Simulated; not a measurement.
# Monolayer T-MgBr2, strain -1 %: surface electronic structure, part 2 of 3

Aim: the bands that angle-resolved photoemission would see on monolayer T-MgBr2, strain -1 %, and the vacuum level.

DFT, PBEsol, plane-wave PAW, scalar-relativistic; PAW set soft_1.

So far, gap on the k-mesh (eV): step 2 (relaxing the atoms) 4.87.

**3. Bands by layer (continued)**

A(k,E), middle over k along the path and E. Zero: valence-band maximum.

Ten even steps from '_' (0.00 eV⁻¹) to '@' (0.54 eV⁻¹), each cell a mean:
```
........::--==--::--..........::==========**%%@@@@**::__....
@@@@@@@@%%******::..::..__..::....==**==------::....--%%@@@@
________________----__..::..__::==::::**##**--::==##**..____
__________________..==::..::==::__________::++**--..________
______________________..--::________________________________
____________________________________________________________
____________________________________________________________
____________________________________________________________
____________________________________________________________
____________________________________________________________
____________________________________________________________
____________________________________________________________
__________________....::--::::....__________________________
------------==++++++************++++================--------
==------==--::..--==--......::--::--------==++**++--------==
....::::--======--______________::::::::--==----==++**--....
--==++++==----..__________________..--::____________..====--
%%**========******++==------==++******++==----::::----==**%%
::--====--::....::--==++++++==--::..::--================--::
____________________________________________......__________
____________________________________________________________
____________________________________________________________
```
Columns: k along the path (Å⁻¹) from 0 to 2.63; rows upwards: E (eV) from -5.25 to 7.17.

Peaks of A(k,E) at the labelled points: for each region the eleven nearest the zero at most, each over 6 % of that point's highest, and the highest may be left out; weight and spread sum the levels within three half widths or 0.3 eV, so near peaks share levels. Peaks of the spectral function, the first 40 of 62 rows:

```
point  weight on  E (eV)  A (1/eV)  weight near the peak  rms spread of levels (eV)
    K      total   -3.05     3.449                     1                          0
    K      total   -2.53     6.579                     2                          0
    K      total   -1.91     3.414                     1                          0
    K      total   -0.77      6.41                     2                          0
    K      total    6.41     3.205                     1                          0
    K        top   -3.05     1.026                 0.297                          0
    K        top   -2.53     1.979                   0.6                          0
    K        top   -1.91     1.263                 0.375                          0
    K        top   -0.77     2.056                 0.641                          0
    K        top    6.41     0.731                 0.228                          0
    K     middle   -3.05     0.515                 0.149                          0
    K     middle   -2.53     1.114                 0.343                          0
    K     middle   -1.91     0.161                 0.039                          0
    K     middle   -0.77     0.827                 0.258                          0
    K     middle    6.41     1.247                 0.389                          0
    Γ      total   -3.07     3.184                     1                          0
    Γ      total   -0.63     3.915                     1                          0
    Γ      total   -0.33     7.203                     2                          0
    Γ      total   -0.01     6.961                     2                          0
    Γ      total    4.87     3.225                     1                          0
    Γ      total    5.97     3.255                     1                          0
    Γ      total    7.09     6.387                     2                      0.005
    Γ        top   -3.07     0.804                 0.252                          0
    Γ        top   -0.63     1.225                 0.302                          0
    Γ        top   -0.33      2.53                 0.704                          0
    Γ        top   -0.01     2.573                 0.744                          0
    Γ        top    4.87     0.935                  0.29                          0
    Γ        top    5.97     1.006                  0.31                          0
    Γ        top    7.09     1.731                 0.543                      0.005
    Γ     middle   -3.07     0.991                 0.313                          0
    Γ     middle   -0.65     0.447                 0.124                          0
    Γ     middle   -0.33     0.554                 0.154                          0
    Γ     middle   -0.01     0.365                 0.098                          0
    Γ     middle    4.87     0.541                 0.169                          0
    Γ     middle    5.97     0.384                 0.119                          0
    Γ     middle    7.09     0.189                 0.058                      0.005
    M      total   -3.55     3.296                     1                          0
    M      total   -2.99     3.311                     1                          0
    M      total   -1.33     3.974                     2                      0.099
    M      total   -1.15     4.077                     2                      0.099
```

The DOS has structure finer than the step of the table below, so its rows give means over 1 eV, whole bins alone (the curve runs from -15.6 to 8.83 eV). Peaks (eV: height): total -13.1: 9.00, -3.0: 4.86, -0.6: 8.87, 7.4: 5.38; Br 4p -3.0: 3.96, -1.4: 4.43, -0.6: 8.77; Br 4s -13.1: 8.87; Mg 3s -13.6: 0.304, -3.1: 0.634, 6.2: 1.48; Mg 3p* 7.4: 5.11, 7.8: 3.07, 8.1: 3.44, 8.5: 3.97.

* holds the states left over by the projection beside any projected weight of its own. The DOS by E, zero at the valence-band maximum; means over each step; values in states/eV/cell:

```
E (eV)  total    Br 4p    Br 4s    Mg 3s  Mg 3p*
   -15      0        0        0        0       0
   -14  0.469  0.00331    0.374   0.0910       0
   -13   3.53   0.0179     3.41   0.0968  8.4e-6
   -12      0        0        0        0       0
   -11      0        0        0        0       0
   -10      0        0        0        0       0
    -9      0        0        0        0       0
    -8      0        0        0        0       0
    -7      0        0        0        0       0
    -6      0        0        0        0       0
    -5      0        0        0        0       0
    -4  0.124   0.0973  0.00146   0.0249  8.7e-4
    -3   3.01     2.54   0.0821    0.342  0.0413
    -2   1.96     1.89  0.00337   0.0129  0.0522
    -1   4.99     4.89  0.00761   0.0144  0.0737
     0   1.92     1.90  0.00123  0.00154  0.0177
     1      0        0        0        0       0
     2      0        0        0        0       0
     3      0        0        0        0       0
     4      0        0        0        0       0
     5  0.169   0.0286   0.0177   0.0951  0.0273
     6   1.77    0.325   0.0689    0.900   0.478
     7   2.92   0.0920   0.0148    0.172    2.64
     8   3.02   0.0548  0.00431   0.0412    2.92
```

Sums over each group's atoms; a table of it gives point samples, which can step over narrow peaks. DOS of the group against E, zero at the valence-band maximum; values in states/eV:

```
E (eV)  layer 1: Br 4p  layer 3: Br 4p  layer 1: Br 4s  layer 3: Br 4s  layer 2: Mg 3s
   -15               0               0               0               0               0
   -14          2.1e-4          2.1e-4          0.0314          0.0314          0.0195
   -13          0.0125          0.0125            3.14            3.14          0.0641
   -12               0               0               0               0               0
   -11               0               0               0               0               0
   -10               0               0               0               0               0
    -9               0               0               0               0               0
    -8               0               0               0               0               0
    -7               0               0               0               0               0
    -6               0               0               0               0               0
    -5               0               0               0               0               0
    -4          2.9e-5          2.9e-5               0               0          1.5e-5
    -3            1.70            1.70          0.0858          0.0858           0.542
    -2           0.642           0.642          1.0e-3          1.0e-3          0.0128
    -1            1.90            1.90         0.00241         0.00241          0.0130
     0           0.417           0.417          2.3e-4          2.3e-4          8.1e-4
     1               0               0               0               0               0
     2               0               0               0               0               0
     3               0               0               0               0               0
     4               0               0               0               0               0
     5          0.0144          0.0144          0.0131          0.0131          0.0960
     6           0.145           0.145          0.0317          0.0317           0.808
     7          0.0222          0.0222         0.00415         0.00415          0.0696
     8          0.0312          0.0312         0.00197         0.00197          0.0363
```

This run's widths, added to any smearing of the DOS itself: Gaussian 0.1 eV, Lorentzian 0.05 eV plus 0.03 an eV of depth. Intensity against binding energy, zero at the valence-band maximum; values in % of the maximum within 13 eV:

```
binding energy (eV)  21.2 eV  40.8 eV  1486.7 eV  8047.8 eV
               -1.0    0.451    0.459      0.479      0.291
               -0.5    0.937    0.946      0.968      0.564
                0.0     12.6     12.6       12.7       7.03
                0.5     95.0     95.0       95.0       52.6
                1.0     46.3     46.4       46.4       25.7
                1.5     44.4     44.6       44.6       24.8
                2.0     17.5     17.7       17.7       9.86
                2.5     23.7     24.0       24.1       13.6
                3.0     39.0     41.4       42.7       26.2
                3.5     12.4     13.4       13.4       7.81
                4.0     1.22     1.31       1.36      0.850
                4.5    0.513    0.551      0.607      0.416
                5.0    0.302    0.331      0.391      0.297
                5.5    0.204    0.230      0.298      0.252
                6.0    0.148    0.175      0.252      0.236
                6.5    0.114    0.142      0.231      0.238
                7.0   0.0901    0.122      0.225      0.252
                7.5   0.0734    0.110      0.232      0.279
                8.0   0.0610    0.104      0.251      0.319
                8.5   0.0516    0.104      0.283      0.378
                9.0   0.0442    0.109      0.335      0.463
                9.5   0.0384    0.122      0.413      0.587
               10.0   0.0336    0.145      0.537      0.779
               10.5   0.0297    0.187      0.742       1.09
               11.0   0.0265    0.266       1.11       1.65
               11.5        -    0.432       1.88       2.82
               12.0        -    0.876       3.93       5.92
               12.5        -     2.85       13.1       19.8
               13.0        -     14.1       64.9       98.3
               13.5        -     8.12       35.1       52.8
               14.0        -     2.21       9.26       13.9
               14.5        -    0.718       3.07       4.61
               15.0        -    0.364       1.56       2.33
               15.5        -    0.224      0.949       1.42
```

Maxima picked by a test of local sharpness, so broad peaks and shoulders can be missing; peaks within 0.45 eV of a curve's cut are left out. Valence peaks, by row:

```
photon energy (eV)  binding energy (eV)  height (% of the maximum within 13 eV)  main shell  its share (%)
              21.2                2.949                                   40.95       Br 4p          99.47
              21.2                1.399                                   49.91       Br 4p          99.96
              21.2               0.5494                                     100       Br 4p          99.99
              40.8                 13.1                                   15.18       Br 4s          95.55
              40.8                2.949                                   43.23       Br 4p          94.03
              40.8                1.399                                   50.11       Br 4p          99.33
              40.8               0.5494                                     100       Br 4p          99.77
              1487                 13.1                                   69.74       Br 4s          99.26
              1487                2.949                                   44.66       Br 4p          91.08
              1487                1.399                                    50.1       Br 4p          99.41
              1487               0.5494                                     100       Br 4p          99.83
              8048                 13.1                                   105.5       Br 4s          99.73
              8048                2.949                                   27.41       Br 4p          81.98
              8048                1.399                                   27.89       Br 4p          98.64
              8048               0.5494                                   55.38       Br 4p          99.59
```

From the valence-band maximum. The planar mean, electrostatic potential by z:

```
z (Å)  planar mean, electrostatic potential (eV)
  0.0                                       7.27
  0.5                                       7.27
  1.0                                       7.27
  1.5                                       7.27
  2.0                                       7.27
  2.5                                       7.27
  3.0                                       7.27
  3.5                                       7.27
  4.0                                       7.27
  4.5                                       7.27
  5.0                                       7.26
  5.5                                       7.21
  6.0                                       6.96
  6.5                                       5.68
  7.0                                     -0.180
  7.5                                      -5.98
  8.0                                      -3.89
  8.5                                      -1.71
  9.0                                      -6.78
  9.5                                      -3.05
 10.0                                      -2.52
 10.5                                      -6.16
 11.0                                      -2.28
 11.5                                       4.80
 12.0                                       6.79
 12.5                                       7.18
 13.0                                       7.25
 13.5                                       7.27
 14.0                                       7.27
 14.5                                       7.27
 15.0                                       7.27
 15.5                                       7.27
 16.0                                       7.27
 16.5                                       7.27
 17.0                                       7.27
 17.5                                       7.27
```

The run (SCF, states at listed k-points and DOS, PBEsol, MgBr2, 3 atoms, k-mesh 12×12×1, cutoff 420 eV) took 13 s on 4 threads of Intel Xeon at 2.50GHz (Skylake/Cascade Lake), shared host.

(Continued in part 3 of 3.)

[Logs are printed without paths, hosts, clocks, repeated set-up lines and the standing remarks that a program may print on its own settings, such as how far it seeks lower states.]

[Hosts, paths, dates, database ids (printed as entryN), source tags and the programs' standing remarks are cut or masked in the printed files.]

[Maps of the electrostatic potential energy from the program leave out the sawtooth potential of an applied field or a dipole correction, so their vacuum need not be flat; work functions include it.]
